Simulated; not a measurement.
## SiNi (Pnma): energy less the reference against volume, fitted and tested on a withheld row

System: SiNi (Pnma), 4 Si and 4 Ni in the cell. From the study “Phonons of SiNi (Pnma) against volume”.

Method: DFT PBEsol, scalar-relativistic, plane waves, PAW; PAW set soft_1. Settings shared by all rows: cutoff 420 eV. The runs are without spin polarisation, although Ni often carries a moment. The PAW files were made for PBE; the program adapts parts of them to the functional of the run, but their partial waves stay those of PBE, an approximation that was not tested in this session. Only the zone centre was solved, so an instability at another wavevector cannot show here.

Each row is one cell with its response, relaxed at fixed volume as far as symmetry leaves anything free; energies are extrapolated to zero smearing, and E0 is that at rest; shape and atoms are relaxed in each cell where symmetry leaves them free; all runs use 8×12×6 k points and Methfessel-Paxton smearing of 0.2 eV.

The table, with one value held back:

| volume (Å³/atom) | energy less the reference (meV/atom) |
| --- | --- |
| 10.622 | 80.48 |
| 10.858 | 49.91 |
| 11.094 | 27.11 |
| 11.33 | 11.65 |
| 11.566 | 2.83 |
| 11.684 | 0.71 |
| 11.802 | 0.00 |
| 12.038 | 2.56 |
| 12.274 | 9.97 |
| 12.51 | ? |

Q: Choose a law, fit it, and give the withheld energy less the reference (volume = 12.51 Å³/atom).

**Law.** Energy against volume follows the Birch–Murnaghan form, which is a polynomial in the Eulerian strain: third order, a cubic in t = (V/11.684)^(−2/3) − 1. In symbols, E = c0 + c1 t + c2 t² + c3 t³, with energy less the reference in meV/atom.

**Fit.** Least squares on 9 rows gives c0 = 0.70172, c1 = 211.929, c2 = 15417.9 and c3 = -1468.4.

```csv
volume (Å³/atom),t,computed,fit,computed − fit
10.622,0.06559,80.48,80.517,-0.037
10.858,0.050093,49.91,49.822,0.088
11.094,0.035148,27.11,27.133,-0.023
11.33,0.020723,11.65,11.701,-0.051
11.566,0.00679,2.83,2.851,-0.021
11.684,0,0.71,0.702,0.008
11.802,-0.0066767,0.00,-0.026,0.026
12.038,-0.019702,2.56,2.522,0.038
12.274,-0.032308,9.97,9.998,-0.028
```

The slope vanishes at t = -0.006866, so the minimum lies at V = 11.684 × (1 + t)^(−3/2) = 11.81 Å³/atom. There B = V d²E/dV² = (4/9)(1 + t)² (d²E/dt²) / V = 184 GPa.

**Prediction.** At volume = 12.51 Å³/atom, t = -0.044517, so the law predicts 21.952 meV/atom. The computed value is 21.72 meV/atom, 0.232 below the prediction. The row lies beyond the fitted rows, so this is an extrapolation. The miss is 5.6 times the rms residual of the fit, 0.042.

Wall times in the study that this comes from, which may hold more runs than are used here (PBEsol, SiNi, 8 atoms, cutoff 420 eV), all on 4 threads of Arm Neoverse V1, shared host:

| run | k-mesh | runs | wall time |
| --- | --- | --- | --- |
| cell relaxation | 8×10×6 | 1 | 71 s |
| cell relaxation | 8×12×6 | 10 | 57 s to 1.9 min each |
| DFPT phonons | 8×12×6 | 10 | 3.4 to 4 min each |

[Logs are printed without paths, hosts, clocks, repeated set-up lines and the standing remarks that a program may print on its own settings, such as how far it seeks lower states.]

[Hosts, paths, dates, database ids (printed as entryN), source tags and the programs' standing remarks are cut or masked in the printed files.]
